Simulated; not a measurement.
## H_i (antibonding, by C) in C (Fd-3m): charge-transition levels and formation energies

Wanted: the transition levels of a hydrogen interstitial in C (Fd-3m), from a cell of 128 host atoms with 1 H put in.

Main program and level: unnamed code; place-levels on PBEsol runs: charge-transition levels and formation energies with image-charge correction and potential alignment at the atomic sites; PAW set soft_1.

### Step 1. The structure

The cell holds 129 atoms: 128 C and 1 H. Its edges and angles: a = 9.750 Å, b = 9.750 Å, c = 9.750 Å, α = 60.0°, β = 60.0°, γ = 60.0°. It derives from C (space group Fd-3m). Nearest the centre at fractional (0.634, 0.455, 0.455): H129 at 0.00 Å, C85 at 1.07 Å, C84 at 1.52 Å, C78 at 1.52 Å, C86 at 1.52 Å, C109 at 1.68 Å, C115 at 1.68 Å, C117 at 1.68 Å.

Screening for the image-charge correction: ε∞ = 5.87, ε0 = 5.87, from a response run on this crystal (DFPT, PBEsol) at that run's own cell.

The relaxed host is scaled by −3.0 % along all axes; the dielectric constants are those of the unstrained host.

The cell's shortest repeat is 9.8 Å.

### Step 2. The runs of each charge state

Levels follow from differences of total energies between charge states, each relaxed by itself.

Each atom starts 0.05 Å or so off its site in a random direction: a symmetric start keeps its symmetry, and would miss off-centre moves and Jahn–Teller distortions. Forces are taken at one point at (¼, ¼, ¼). The cell holds 1 electron more than the neutral one, with a uniform background that keeps it neutral on the whole.

The sampling was tested on the host first: at the k-points planned (1x1x1 shifted 0.25 0.25 0.25) its energy lies 0.035 eV an atom from the dense-mesh value, so the final energies take a denser sampling.

One of the inputs; charge, spin and start change from state to state.

Input file qm1.relax/input.yaml:

```yaml
crystal:
  lattice:
    - [0.0, 6.89429801, 6.89429801]
    - [6.89429801, 0.0, 6.89429801]
    - [6.89429801, 6.89429801, 0.0]
  atoms:
    - { symbol: C, position: [0.0, 0.0, 0.0] }
    - { symbol: C, position: [0.0625, 0.0625, 0.0625] }
[... 51 atom lines left out ...]
    - { symbol: C, position: [0.3125, 0.5625, 0.5625] }
[... 21 atom lines left out ...]
    - { symbol: C, position: [0.5625, 0.3125, 0.3125] }
    - { symbol: C, position: [0.5, 0.25, 0.5] }
    - { symbol: C, position: [0.5625, 0.3125, 0.5625] }
    - { symbol: C, position: [0.5, 0.25, 0.75] }
    - { symbol: C, position: [0.5625, 0.3125, 0.8125] }
[... 2 atom lines left out ...]
    - { symbol: C, position: [0.5, 0.5, 0.25] }
    - { symbol: C, position: [0.5625, 0.5625, 0.3125] }
    - { symbol: C, position: [0.5, 0.5, 0.5] }
    - { symbol: C, position: [0.5625, 0.5625, 0.5625] }
    - { symbol: C, position: [0.5, 0.5, 0.75] }
[... 3 atom lines left out ...]
    - { symbol: C, position: [0.5, 0.75, 0.25] }
[... 1 atom line left out ...]
    - { symbol: C, position: [0.5, 0.75, 0.5] }
[... 14 atom lines left out ...]
    - { symbol: C, position: [0.8125, 0.3125, 0.3125] }
    - { symbol: C, position: [0.75, 0.25, 0.5] }
    - { symbol: C, position: [0.8125, 0.3125, 0.5625] }
[... 4 atom lines left out ...]
    - { symbol: C, position: [0.75, 0.5, 0.25] }
    - { symbol: C, position: [0.8125, 0.5625, 0.3125] }
    - { symbol: C, position: [0.75, 0.5, 0.5] }
[... 11 atom lines left out ...]
    - { symbol: H, position: [0.633796, 0.455401, 0.455401] }
  host:
    repeats: [4, 4, 4]
    atoms:
      - { symbol: C, position: [0.0, 0.0, 0.0] }
      - { symbol: C, position: [0.25, 0.25, 0.25] }
total_charge: -1
basis:
  ecutwfc: 420
  xc_grid: 2
hamiltonian:
  xc: pbesol
  pseudopotentials: { kind: paw, paw: { folder: soft_1 }, xc_functional: pbe }
kpoints:
  mp_grid: { grid: [1, 1, 1], shift: [0.25, 0.25, 0.25] }
scf:
  occupations: { method: fixed }
  max_iter: 80
output:
  forces: true
  charged_corrections:
    epsilon: 5.87
    static_epsilon: 5.87
    defect_position: [0.633796, 0.455401, 0.455401]
relax:
  f_tol: 0.02
  max_steps: 80
  random_displacement: { amplitude: 0.05, seed: 3147 }
checkpoint:
  write: "../qm1.relax.run"
  compress: false
  write_wavefunctions: true
  write_every: 100000
```

Launch:

```bash
> dft run input.yaml --threads 4 --pin off --max-ram 7536MiB --backend cpu --events-out ev --progress --plain --runs-dir out
```

The relaxed structure is kept and the sampling changed to a 2×2×2 shifted mesh.

The run of this state that the levels use, under PBEsol:

Input file qm1.point/input.yaml:

```yaml
crystal:
  checkpoint: "../qm1.relax.run"
  host: checkpoint
total_charge: -1
basis:
  ecutwfc: 420
  xc_grid: 2
hamiltonian:
  xc: pbesol
  pseudopotentials: { kind: paw, paw: { folder: soft_1 }, xc_functional: pbe }
kpoints:
  mp_grid: { grid: [2, 2, 2], shift: [0.5, 0.5, 0.5] }
scf:
  occupations: { method: fermi_dirac, width: 0.01 }
  max_iter: 80
output:
  forces: true
  eigenvalues: true
  charged_corrections:
    epsilon: 5.87
    static_epsilon: 5.87
    defect_position: [0.633796, 0.455401, 0.455401]
  eigenstates: { localisation: true }
  populations: true
  band_densities: [{ bands: [v1, v1] }, { bands: [c1, c1] }]
  write_density: true
  write_potential: true
  volumetric_format: npy
checkpoint:
  read: "../qm1.relax.run"
  write: "../qm1.point.run"
  compress: false
  write_wavefunctions: false
  write_every: 100000
```

Launch:

```bash
> dft run input.yaml --threads 4 --pin off --max-ram 7536MiB --backend cpu --events-out ev --progress --plain --runs-dir out
```

Relaxations under PBEsol at one point at (¼, ¼, ¼); times on 4 threads of Arm Neoverse V1, shared host:

```tsv
charge	moment (μB)	occupations	outcome	steps	largest displacement against the far atoms (Å)	time
−1	0	fixed	converged	10	0.42	2 min
0	1	fixed	converged	8	0.43	3.4 min
+1	0	fixed	converged	9	0.63	1.9 min
```

Single points under PBEsol at a 2×2×2 shifted mesh; times on 4 threads of Arm Neoverse V1, shared host:

```tsv
charge	moment (μB)	occupations	outcome	time
−1	0	fermi-dirac	converged	2 min
0	1	fermi-dirac	converged	3.8 min
+1	0	fermi-dirac	converged	2 min
```

Distances (Å) from H129 to the nearest atoms after relaxation with PBEsol:

```tsv
charge	moment (μB)	1.	2.	3.	4.	5.	6.
−1	0	C 1.46	C 1.46	C 1.46	C 1.48	C 1.74	C 1.74
0	1	C 1.50	C 1.50	C 1.50	C 1.51	C 1.74	C 1.75
+1	0	C 1.22	C 1.22	C 1.51	C 1.52	C 1.75	C 1.75
```

### Step 3. Levels against the band edges, PBEsol

A charged cell interacts with its images and the background, and its potential has another zero than the host's. place-levels removes the first by a point-charge model, screened by the static dielectric constant since the ions have relaxed around the charge, and the second by comparing potentials at atoms far from the defect.

The host is a run of the defect-free crystal in the same cutoffs, grids and k-points, so that basis and sampling errors cancel in part in the differences. The host is run in a cell of 2 atoms on a matching mesh. Its band edges are searched through the zone by a band path, so the gap is smaller than, or equal to, that on the mesh. Chemical potentials are energies per atom of H (H2 molecule), run with the same functional and cutoff.

Input file levels.point.yaml:

```yaml
host:
  run: host.point.run
states: [qm1.point.run, q0_M1.point.run, qp1.point.run]
geometry_from:
  qm1.point.run: qm1.relax.run
  q0_M1.point.run: q0_M1.relax.run
  qp1.point.run: qp1.relax.run
  host.point.run: host.relax.run
chemical_potentials:
  H:
    energy: -15.609228
    dataset: "<sha256 of the dataset>"
epsilon: 5.87
static_epsilon: 5.87
vertical:
  - { from: qm1.point.run, to: qm1.point_neutral.run }
  - { from: qp1.point.run, to: qp1.point_neutral.run }
```

Launch:

```bash
> dft place-levels levels.point.yaml -- --threads 4 --pin off --max-ram 7536MiB
```

Wall time 0.58 s (4 threads of Arm Neoverse V1, shared host).

The runs that follow: the same at the relaxations' own k-points.

**Question.** What will these runs give for the gap of the host and level (plus 1/0)?

Of the charges placed (−1, 0 and +1), the lowest changes at 2.05 eV (+1/0) and 3.75 eV (0/−1) above the valence top, in a gap of 4.21 eV. Charges above +1 and below −1 were not placed, so these runs say nothing of levels that involve them. States placed: +1 at 0 μB; 0 at 1 μB; −1 at 0 μB. Other spin states or structures, where not listed, weren't placed.

* gap of the host: 4.21 eV (PBEsol)
* level (plus 1/0): 2.05 eV above the valence top
* level (0/minus 1): 3.75 eV above the valence top
* lowest of the charges placed, just above the valence top (0.02 eV): +1
* lowest of the charges placed, just below the conduction bottom (0.02 eV): −1
* lowest formation energy at mid-gap of the charges run, elemental references: 6.68 eV

H is taken at its element; compounds, which aren't counted here, bound the chemical potentials and would shift these formation energies. Going from one point at (¼, ¼, ¼) to a 2×2×2 shifted mesh moves the levels that carry no band-filling term by up to 0.26 eV and formation energies against the elements by up to 0.37 eV. Keep in mind: PBEsol makes the gap too small and tends to spread out bound carriers; force components of up to 0.26 eV/Å remain in a run at the final settings.

[Logs are printed without paths, hosts, clocks, repeated set-up lines and the standing remarks that a program may print on its own settings, such as how far it seeks lower states.]

[Hosts, paths, dates, database ids (printed as entryN), source tags and the programs' standing remarks are cut or masked in the printed files.]

[Where a table of states has a column of steps, it counts the stored structures, which are thinned; the runs took as many ionic steps or more.]

[A defect's name tells the site on which it was built; relaxed atoms can leave that site.]

[For some hosts the program warned that the k-mesh of the response run may be too coarse for force constants and the static dielectric constant; such warnings are not shown here.]
